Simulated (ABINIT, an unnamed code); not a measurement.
# Quasiparticle gap of K2LiGaF6 (Fm-3m) in ABINIT, part 2 of 3

How does a plane-wave GW calculation on K2LiGaF6 (Fm-3m) run from the first input to the gap?

ABINIT 10.8.3; PBEsol and many-body steps on it, plane waves. Known limits of the many-body steps: not at the basis limit; no spin-orbit coupling; coarse k mesh.

So far. Step 2 (Ground state): The gap is direct, at Γ.

**3. Bands along the symmetry lines**

Level of this step: DFT, PBEsol, plane waves, norm-conserving pseudopotentials (ABINIT).

Levels along a band path, at the cheap level, show where the edges lie and whether the meshes to come will hold them.

File run.abi:

```
acell 3*1.0 Angstrom
rprim 
  -0.000000000000 4.054210000000 4.054210000000
  4.054210000000 -0.000000000000 4.054210000000
  4.054210000000 4.054210000000 -0.000000000000
ntypat 4
znucl 19 3 31 9
natom 10
typat 1 1 2 3 4 4 4 4 4 4
xred 
  0.750000000000 0.750000000000 0.750000000000
  0.250000000000 0.250000000000 0.250000000000
  0.500000000000 0.500000000000 0.500000000000
  0.000000000000 0.000000000000 0.000000000000
  0.761506000000 0.238494000000 0.238494000000
  0.238494000000 0.238494000000 0.761506000000
  0.238494000000 0.761506000000 0.761506000000
  0.238494000000 0.761506000000 0.238494000000
  0.761506000000 0.238494000000 0.761506000000
  0.761506000000 0.761506000000 0.238494000000
pp_dirpath "pseudos"
pseudos "K.upf, Li.upf, Ga.upf, F.upf"
ecut 45
iscf -2
irdden 1
kptopt 0
nkpt 26
kpt 
  0.00000000 0.00000000 0.00000000
  0.12500000 0.00000000 0.12500000
  0.25000000 0.00000000 0.25000000
  0.37500000 0.00000000 0.37500000
  0.50000000 0.00000000 0.50000000
  0.53125000 0.06250000 0.53125000
  0.56250000 0.12500000 0.56250000
  0.59375000 0.18750000 0.59375000
  0.62500000 0.25000000 0.62500000
  0.37500000 0.37500000 0.75000000
  0.28125000 0.28125000 0.56250000
  0.18750000 0.18750000 0.37500000
  0.09375000 0.09375000 0.18750000
  0.00000000 0.00000000 0.00000000
  0.12500000 0.12500000 0.12500000
  0.25000000 0.25000000 0.25000000
  0.37500000 0.37500000 0.37500000
  0.50000000 0.50000000 0.50000000
  0.50000000 0.43750000 0.56250000
  0.50000000 0.37500000 0.62500000
  0.50000000 0.31250000 0.68750000
  0.50000000 0.25000000 0.75000000
  0.50000000 0.18750000 0.68750000
  0.50000000 0.12500000 0.62500000
  0.50000000 0.06250000 0.56250000
  0.50000000 0.00000000 0.50000000
istwfk *1
nband 49
nbdbuf 2
tolwfr 1e-08
nstep 40
prtwf 0
prtvol 0
indata_prefix "in"
outdata_prefix "out"
tmpdata_prefix "tmp"
```

Run with:

```sh
$ OMP_NUM_THREADS=1 mpirun -n 4 abinit run.abi > log
```

Numbers of over 12 decimals in the logs are rounded to 6 here.

What it wrote:

```text
.Version 10.8.3 of ABINIT. v10.8.2 released Aug 2026.

 Symmetries : space group Fm -3 m (#225); Bravais cF (face-center cubic)
[... echo of the input left out ...]
== DATASET  1 ==================================================================
-   mpi_nproc: 4, omp_nthreads: 1 (-1 if OMP is not activated)

--- !DatasetInfo
iteration_state: {dtset: 1, }
dimensions: {natom: 10, nkpt: 26, mband: 49, nsppol: 1, nspinor: 1, nspden: 1, mpw: 13002, }
cutoff_energies: {ecut:  45.0, pawecutdg:  -1.0, }
electrons: {nelect:   8.40000000E+01, charge:   0.00000000E+00, occopt:   1.00000000E+00, tsmear:   1.00000000E-02, }

 Real(R)+Recip(G) space primitive vectors, cartesian coordinates (Bohr,Bohr^-1):
 R(1)=  0.0000000  7.6613466  7.6613466  G(1)= -0.0652627  0.0652627  0.0652627
 R(2)=  7.6613466  0.0000000  7.6613466  G(2)=  0.0652627 -0.0652627  0.0652627
 R(3)=  7.6613466  7.6613466  0.0000000  G(3)=  0.0652627  0.0652627 -0.0652627
 Unit cell volume ucvol=  8.9938434E+02 bohr^3
 Angles (23,13,12)=  6.00000000E+01  6.00000000E+01  6.00000000E+01 degrees

 getcut: wavevector=  0.0000  0.0000  0.0000  ngfft=  72  72  72
         ecut(hartree)=     45.000   => boxcut(ratio)=   2.20060

 getcut : COMMENT -
  Note that boxcut > 2.2 ; recall that boxcut=Gcut(box)/Gcut(sphere) = 2
  is sufficient for exact treatment of convolution.
  Such a large boxcut is a waste : you could raise ecut
  e.g. ecut=   54.479679 Hartrees makes boxcut=2

--- Pseudopotential description ------------------------------------------------
- K Generated using ONCVPSP code by D. R. Hamann
- 19.00000   9.00000  180301                  znucl, zion, pspdat
12 -116133 2 -1 2250                          pspcod,pspxc,lmax,lloc,mmax
     nproj     2     2     2
  pspatm : epsatm=    8.32504554
         --- l  ekb(1:nproj) -->
             0   10.921326    0.816676
             1    4.431000    0.560368
             2   -3.384038   -1.043186
 pspatm: atomic psp has been read  and splines computed

- Li Generated using ONCVPSP code by D. R. Hamann
-  3.00000   3.00000  180301                  znucl, zion, pspdat
12 -116133 1 -1 1944                          pspcod,pspxc,lmax,lloc,mmax
     nproj     2     2     0
  pspatm : epsatm=    1.78353975
         --- l  ekb(1:nproj) -->
[...]
pspatm: atomic psp has been read  and splines computed

- Ga Generated using ONCVPSP code by D. R. Hamann
- 31.00000  21.00000  180301                  znucl, zion, pspdat
12 -116133 2 -1 1902                          pspcod,pspxc,lmax,lloc,mmax
     nproj     2     2     2
  pspatm : epsatm=   21.80669258
         --- l  ekb(1:nproj) -->
[...]
pspatm: atomic psp has been read  and splines computed

- F Generated using ONCVPSP code by D. R. Hamann
-  9.00000   7.00000  180301                  znucl, zion, pspdat
12 -116133 2 -1 832                           pspcod,pspxc,lmax,lloc,mmax
[...]
2.8497E-01  3.5972E-01  4.0623E-01  4.0966E-01  4.2381E-01  4.2381E-01
[...]
--- !ResultsGS
iteration_state: {dtset: 1, }
comment   : Summary of ground state results
lattice_vectors:
- [ -0.0000000,   7.6613466,   7.6613466, ]
- [  7.6613466,  -0.0000000,   7.6613466, ]
- [  7.6613466,   7.6613466,  -0.0000000, ]
lattice_lengths: [  10.83478,   10.83478,   10.83478, ]
lattice_angles: [ 60.000,  60.000,  60.000, ] # degrees, (23, 13, 12)
lattice_volume:   8.9938434E+02
convergence: {deltae:  0.000E+00, res2:  0.000E+00, residm:  9.984E-09, diffor:  0.000E+00, }
etotal    :  -4.63090615E+02
entropy   :   0.00000000E+00
fermie    :   2.82227159E-03
cartesian_stress_tensor: null
pressure_GPa: null
xred      :
- [  7.5000E-01,   7.5000E-01,   7.5000E-01,  K]
- [  2.5000E-01,   2.5000E-01,   2.5000E-01,  K]
- [  5.0000E-01,   5.0000E-01,   5.0000E-01, Li]
- [  0.0000E+00,   0.0000E+00,   0.0000E+00, Ga]
- [  7.6151E-01,   2.3849E-01,   2.3849E-01,  F]
- [  2.3849E-01,   2.3849E-01,   7.6151E-01,  F]
- [  2.3849E-01,   7.6151E-01,   7.6151E-01,  F]
- [  2.3849E-01,   7.6151E-01,   2.3849E-01,  F]
- [  7.6151E-01,   2.3849E-01,   7.6151E-01,  F]
- [  7.6151E-01,   7.6151E-01,   2.3849E-01,  F]
cartesian_forces: null
force_length_stats: {min: null, max: null, mean: null, }

 Integrated electronic density in atomic spheres:
 ------------------------------------------------
 Atom  Sphere_radius  Integrated_density
[...]
================================================================================

 ----iterations are completed or convergence reached----

 Mean square residual over all n,k,spin=   56.307E-10; max=  99.842E-10
 reduced coordinates (array xred) for   10 atoms
[...]
0.761506000000      0.238494000000      0.761506000000
       0.761506000000      0.761506000000      0.238494000000

 cartesian coordinates (angstrom) at end:
    1      6.081315     6.081315     6.081315
    2      2.027105     2.027105     2.027105
    3      4.054210     4.054210     4.054210
[...]
9      4.054210     6.174610     4.054210
   10      4.054210     4.054210     6.174610
 length scales=  1.889726125908  1.889726125908  1.889726125908 bohr
              =  1.000000000000  1.000000000000  1.000000000000 angstroms
 prteigrs : about to open file out_EIG
 Eigenvalues (hartree) for nkpt=  26  k points:
 kpt#   1, nband= 49, wtk=  1.00000, kpt=  0.0000  0.0000  0.0000 (reduced coord)
[...]
kpt#   2, nband= 49, wtk=  1.00000, kpt=  0.1250  0.0000  0.1250 (reduced coord)
[...]
kpt#   3, nband= 49, wtk=  1.00000, kpt=  0.2500  0.0000  0.2500 (reduced coord)
[...]
kpt#  25, nband= 49, wtk=  1.00000, kpt=  0.5000  0.0625  0.5625 (reduced coord)
[...]
0.43221
 kpt#  26, nband= 49, wtk=  1.00000, kpt=  0.5000  0.0000  0.5000 (reduced coord)
[...]
-0.03678   -0.02857   -0.02857   -0.02696   -0.01862   -0.01808   -0.01808   -0.01798
  -0.01798    0.00218    0.28497    0.35972    0.40623    0.40966    0.42381    0.42381
   0.42509

== END DATASET(S) ==============================================================
================================================================================

 -outvars: echo values of variables after computation  --------
            nband          49
             nkpt          26
          spgroup         225
 [... the other variables as echoed above ...]

 Calculation completed.
```

Numbers from this step:

```yaml
gap: 6.016 eV
k_of_the_valence_top: 0, 0, 0
k_of_the_conduction_bottom: 0, 0, 0
least_direct_gap: 6.016 eV
```

The gap is 6.016 eV, as in the run before at this level.

The electronic bands at the labelled points (eV, zero at the top of the highest filled band):

```csv
point,band 39,band 40,band 41,band 42,band 43,band 44,band 45,band 46
Γ,-0.40,0.00,0.00,0.00,6.02,9.87,9.87,9.87
halfway,-0.49,-0.25,-0.25,-0.01,6.75,9.79,10.48,10.48
X,-0.57,-0.57,-0.57,-0.02,7.68,9.71,10.98,11.07
halfway,-0.55,-0.54,-0.51,-0.04,7.67,9.79,10.83,11.14
U,-0.50,-0.49,-0.40,-0.11,7.61,10.00,10.41,11.19
jump to K,-0.50,-0.49,-0.40,-0.11,7.61,10.00,10.41,11.19
halfway,-0.40,-0.20,-0.17,-0.10,6.78,9.73,10.37,10.63
Γ,-0.40,0.00,0.00,0.00,6.02,9.87,9.87,9.87
halfway,-0.41,-0.12,-0.12,-0.08,6.56,9.64,10.41,10.41
L,-0.41,-0.20,-0.20,-0.20,7.18,9.44,11.14,11.14
halfway,-0.47,-0.38,-0.21,-0.21,7.40,9.78,10.60,11.08
W,-0.58,-0.52,-0.23,-0.23,7.65,10.30,10.30,10.79
halfway,-0.57,-0.54,-0.44,-0.07,7.67,9.87,10.86,10.89
X,-0.57,-0.57,-0.57,-0.02,7.68,9.71,10.98,11.07
```

**4. Empty states on the mesh, 2×2×2 mesh, 282 bands**

The sums over transitions need many empty states on a uniform mesh; this step solves for them.

File run.abi:

```
acell 3*1.0 Angstrom
rprim 
  -0.000000000000 4.054210000000 4.054210000000
  4.054210000000 -0.000000000000 4.054210000000
  4.054210000000 4.054210000000 -0.000000000000
ntypat 4
znucl 19 3 31 9
natom 10
typat 1 1 2 3 4 4 4 4 4 4
xred 
  0.750000000000 0.750000000000 0.750000000000
  0.250000000000 0.250000000000 0.250000000000
  0.500000000000 0.500000000000 0.500000000000
  0.000000000000 0.000000000000 0.000000000000
  0.761506000000 0.238494000000 0.238494000000
  0.238494000000 0.238494000000 0.761506000000
  0.238494000000 0.761506000000 0.761506000000
  0.238494000000 0.761506000000 0.238494000000
  0.761506000000 0.238494000000 0.761506000000
  0.761506000000 0.761506000000 0.238494000000
pp_dirpath "pseudos"
pseudos "K.upf, Li.upf, Ga.upf, F.upf"
ecut 45
ngkpt 2 2 2
nshiftk 1
shiftk 0 0 0
kptopt 1
chksymbreak 0
iscf -2
irdden 1
istwfk *1
nband 282
nbdbuf 24
tolwfr 1e-09
nstep 60
prtvol 0
indata_prefix "in"
outdata_prefix "out"
tmpdata_prefix "tmp"
```

Run with:

```sh
$ OMP_NUM_THREADS=1 mpirun -n 3 abinit run.abi > log
```

What it wrote:

```text
.Version 10.8.3 of ABINIT. v10.8.2 released Aug 2026.

 Symmetries : space group Fm -3 m (#225); Bravais cF (face-center cubic)
[... echo of the input left out ...]
== DATASET  1 ==================================================================
-   mpi_nproc: 3, omp_nthreads: 1 (-1 if OMP is not activated)

--- !DatasetInfo
iteration_state: {dtset: 1, }
dimensions: {natom: 10, nkpt: 3, mband: 282, nsppol: 1, nspinor: 1, nspden: 1, mpw: 12986, }
cutoff_energies: {ecut:  45.0, pawecutdg:  -1.0, }
electrons: {nelect:   8.40000000E+01, charge:   0.00000000E+00, occopt:   1.00000000E+00, tsmear:   1.00000000E-02, }

 Real(R)+Recip(G) space primitive vectors, cartesian coordinates (Bohr,Bohr^-1):
 R(1)=  0.0000000  7.6613466  7.6613466  G(1)= -0.0652627  0.0652627  0.0652627
 R(2)=  7.6613466  0.0000000  7.6613466  G(2)=  0.0652627 -0.0652627  0.0652627
 R(3)=  7.6613466  7.6613466  0.0000000  G(3)=  0.0652627  0.0652627 -0.0652627
 Unit cell volume ucvol=  8.9938434E+02 bohr^3
 Angles (23,13,12)=  6.00000000E+01  6.00000000E+01  6.00000000E+01 degrees

 getcut: wavevector=  0.0000  0.0000  0.0000  ngfft=  72  72  72
         ecut(hartree)=     45.000   => boxcut(ratio)=   2.20060

 getcut : COMMENT -
  Note that boxcut > 2.2 ; recall that boxcut=Gcut(box)/Gcut(sphere) = 2
  is sufficient for exact treatment of convolution.
  Such a large boxcut is a waste : you could raise ecut
  e.g. ecut=   54.479679 Hartrees makes boxcut=2

--- Pseudopotential description ------------------------------------------------
- K Generated using ONCVPSP code by D. R. Hamann
- 19.00000   9.00000  180301                  znucl, zion, pspdat
12 -116133 2 -1 2250                          pspcod,pspxc,lmax,lloc,mmax
     nproj     2     2     2
  pspatm : epsatm=    8.32504554
         --- l  ekb(1:nproj) -->
             0   10.921326    0.816676
             1    4.431000    0.560368
             2   -3.384038   -1.043186
 pspatm: atomic psp has been read  and splines computed

- Li Generated using ONCVPSP code by D. R. Hamann
-  3.00000   3.00000  180301                  znucl, zion, pspdat
12 -116133 1 -1 1944                          pspcod,pspxc,lmax,lloc,mmax
     nproj     2     2     0
  pspatm : epsatm=    1.78353975
         --- l  ekb(1:nproj) -->
[...]
pspatm: atomic psp has been read  and splines computed

- Ga Generated using ONCVPSP code by D. R. Hamann
- 31.00000  21.00000  180301                  znucl, zion, pspdat
12 -116133 2 -1 1902                          pspcod,pspxc,lmax,lloc,mmax
     nproj     2     2     2
  pspatm : epsatm=   21.80669258
         --- l  ekb(1:nproj) -->
[...]
pspatm: atomic psp has been read  and splines computed

- F Generated using ONCVPSP code by D. R. Hamann
-  9.00000   7.00000  180301                  znucl, zion, pspdat
12 -116133 2 -1 832                           pspcod,pspxc,lmax,lloc,mmax
[...]
2.91E-04  1.87E-04
 -5.1385E+00 -3.3316E+00 -3.3316E+00 -3.3316E+00 -1.4992E+00 -9.3075E-01
 -9.2890E-01 -7.3629E-01 -7.1577E-01 -7.1577E-01 -7.1577E-01 -7.1119E-01
 -7.1119E-01 -4.1090E-01 -4.1090E-01 -4.1090E-01 -4.0734E-01 -4.0734E-01
[...]
2.9190E+00  2.9275E+00  2.9290E+00  2.9290E+00  2.9477E+00  2.9477E+00
  2.9477E+00  3.0399E+00  3.0405E+00  3.0435E+00  3.0602E+00  3.0691E+00
 prteigrs : prtvol=0 or 1, do not print more k-points.

--- !ResultsGS
iteration_state: {dtset: 1, }
comment   : Summary of ground state results
lattice_vectors:
- [ -0.0000000,   7.6613466,   7.6613466, ]
- [  7.6613466,  -0.0000000,   7.6613466, ]
- [  7.6613466,   7.6613466,  -0.0000000, ]
lattice_lengths: [  10.83478,   10.83478,   10.83478, ]
lattice_angles: [ 60.000,  60.000,  60.000, ] # degrees, (23, 13, 12)
lattice_volume:   8.9938434E+02
convergence: {deltae:  0.000E+00, res2:  0.000E+00, residm:  9.912E-10, diffor:  0.000E+00, }
etotal    :  -4.63090615E+02
entropy   :   0.00000000E+00
fermie    :   2.82227159E-03
cartesian_stress_tensor: null
pressure_GPa: null
xred      :
- [  7.5000E-01,   7.5000E-01,   7.5000E-01,  K]
- [  2.5000E-01,   2.5000E-01,   2.5000E-01,  K]
- [  5.0000E-01,   5.0000E-01,   5.0000E-01, Li]
- [  0.0000E+00,   0.0000E+00,   0.0000E+00, Ga]
- [  7.6151E-01,   2.3849E-01,   2.3849E-01,  F]
- [  2.3849E-01,   2.3849E-01,   7.6151E-01,  F]
- [  2.3849E-01,   7.6151E-01,   7.6151E-01,  F]
- [  2.3849E-01,   7.6151E-01,   2.3849E-01,  F]
- [  7.6151E-01,   2.3849E-01,   7.6151E-01,  F]
- [  7.6151E-01,   7.6151E-01,   2.3849E-01,  F]
cartesian_forces: null
force_length_stats: {min: null, max: null, mean: null, }

 Integrated electronic density in atomic spheres:
 ------------------------------------------------
 Atom  Sphere_radius  Integrated_density
[...]
================================================================================

 ----iterations are completed or convergence reached----

 Mean square residual over all n,k,spin=   40.997E-11; max=  99.123E-11
 reduced coordinates (array xred) for   10 atoms
[...]
0.761506000000      0.238494000000      0.761506000000
       0.761506000000      0.761506000000      0.238494000000

 cartesian coordinates (angstrom) at end:
    1      6.081315     6.081315     6.081315
    2      2.027105     2.027105     2.027105
    3      4.054210     4.054210     4.054210
[...]
9      4.054210     6.174610     4.054210
   10      4.054210     4.054210     6.174610
 length scales=  1.889726125908  1.889726125908  1.889726125908 bohr
              =  1.000000000000  1.000000000000  1.000000000000 angstroms
 prteigrs : about to open file out_EIG
 Eigenvalues (hartree) for nkpt=   3  k points:
 kpt#   1, nband=282, wtk=  0.12500, kpt=  0.0000  0.0000  0.0000 (reduced coord)
[...]
2.88599    2.88599    2.88599    2.90654    2.90654    2.90654    2.91898    2.92747
   2.92901    2.92901    2.94772    2.94772    2.94772    3.03991    3.04053    3.04352
   3.06015    3.06910
 prteigrs : prtvol=0 or 1, do not print more k-points.

== END DATASET(S) ==============================================================
================================================================================

 -outvars: echo values of variables after computation  --------
            nband         282
             nkpt           3
          spgroup         225
 [... the other variables as echoed above ...]

 Calculation completed.
```

Numbers from this step:

```yaml
gap: 6.016 eV
k_of_the_valence_top: 0, 0, 0
k_of_the_conduction_bottom: 0, 0, 0
least_direct_gap: 6.016 eV
k_points_computed: 3
lowest_point_of_the_top_converged_band_above_the_valence_top: 76.5141 eV
```

On this mesh the gap is 6.016 eV.

**5. Screening, 2×2×2 mesh, 258 bands, screening to 176.9 eV**

The RPA dielectric matrix is built and inverted for each q.

This step: RPA screening on PBEsol, plane waves, norm-conserving pseudopotentials.

Edit run.abi of step 4 so:

```diff
@@ -28,10 +28,11 @@
 chksymbreak 0
-iscf -2
-irdden 1
 istwfk *1
-nband 282
-nbdbuf 24
-tolwfr 1e-09
-nstep 60
-prtvol 0
+occopt 1
+irdwfk 1
+optdriver 3
+nband 258
+ecuteps 6.5
+inclvkb 2
+awtr 1
+symchi 1
 indata_prefix "in"
```

Run with:

```sh
$ OMP_NUM_THREADS=1 mpirun -n 4 abinit run.abi > log
```

What it wrote:

```text
.Version 10.8.3 of ABINIT. v10.8.2 released Aug 2026.

 Symmetries : space group Fm -3 m (#225); Bravais cF (face-center cubic)
[... echo of the input left out ...]
== DATASET  1 ==================================================================
-   mpi_nproc: 4, omp_nthreads: 1 (-1 if OMP is not activated)

--- !DatasetInfo
iteration_state: {dtset: 1, }
dimensions: {natom: 10, nkpt: 3, mband: 258, nsppol: 1, nspinor: 1, nspden: 1, mpw: 12986, }
cutoff_energies: {ecut:  45.0, pawecutdg:  -1.0, }
electrons: {nelect:   8.40000000E+01, charge:   0.00000000E+00, occopt:   1.00000000E+00, tsmear:   1.00000000E-02, }

 SCREENING: Calculation of the susceptibility and dielectric matrices

 Based on a program developped by R.W. Godby, V. Olevano, G. Onida, and L. Reining.
 Incorporated in ABINIT by V. Olevano, G.-M. Rignanese, and M. Torrent.
.Using double precision arithmetic ; gwpc =  8

[... cell and pseudopotentials left out ...]
--------------------------------------------------------------------------------

 ==== K-mesh for the wavefunctions ====
 Number of points in the irreducible wedge :     3
[... list of points left out ...]
 Together with 48 symmetry operations and time-reversal symmetry
 yields     8 points in the full Brillouin Zone.

 ==== Q-mesh for the screening function ====
 Number of points in the irreducible wedge :     3
[... list of points left out ...]
 Together with 48 symmetry operations and time-reversal symmetry
 yields     8 points in the full Brillouin Zone.

 setmesh: FFT mesh size selected  =    45x   45x   45
          total number of points  =        91125

 vcoul_init : cutoff-mode = AUXILIARY_FUNCTION
 q-points for optical limit:   1
     1)      0.000010    0.000020    0.000030

- screening: taking advantage of time-reversal symmetry
- Maximum band index for partially occupied states nbvw = 42
- Remaining bands to be divided among processors   nbcw = 216
- Number of bands treated by each node ~54

 Number of electrons calculated from density =   84.0000; Expected =   84.0000
 average of density, n =  0.093397
 r_s =    1.3673
 omega_plasma =   29.4797 [eV]

 calculating chi0 at frequencies [eV] :
  1    0.000000E+00    0.000000E+00
  2    0.000000E+00    2.947967E+01

--------------------------------------------------------------------------------
  q-point number  1        q = ( 0.000000, 0.000000, 0.000000) [r.l.u.]
--------------------------------------------------------------------------------
[... chi0 elements left out ...]
 For q-point:  0.000010 0.000020 0.000030
  dielectric constant =   2.1033
  dielectric constant without local fields =   2.2987

  Average fulfillment of the sum rule on Im[epsilon] for q-point    1 :     50.93  [%]
[... wings left out ...]
  q-point number  2        q = ( 0.500000, 0.000000, 0.000000) [r.l.u.]
--------------------------------------------------------------------------------
[... chi0 elements left out ...]
  Average fulfillment of the sum rule on Im[epsilon] for q-point    2 :     54.62  [%]

 [... 1 further q-points ...]
```

This step gave:

| Property | Result |
| --- | --- |
| ε∞ with local fields, on this mesh, along the program's q direction | 2.103 |
| the same without local fields | 2.299 |
| plasma frequency | 29.48 eV |
| plane waves in the screening matrix | 725 |

Local fields lower ε∞ by 9 %. On a Γ-centred mesh this coarse the value itself is usually too large, while a short band sum pulls it down.

(Continued in part 3 of 3.)

[Paths, hosts, dates, memory and timing lines, banners, echoed tables and standing remarks are left out of the program output.]

[Logs are printed without paths, hosts, clocks, repeated set-up lines and the standing remarks that a program may print on its own settings, such as how far it seeks lower states.]

[Runs of the session that timed out or met a known fault of the program may be left out.]

[Hosts, paths, dates, database ids (printed as entryN), source tags and the programs' standing remarks are cut or masked in the printed files.]

[G0W0 gaps are taken among the corrected bands and points alone; a level outside them can change the order at an edge.]

[Where the unnamed code stands beside ABINIT at settings called matched, ABINIT's density can come from a denser mesh and the files from another edition; pairs whose starting gaps differed by over 0.03 eV were left out, so agreement reads better than it is.]
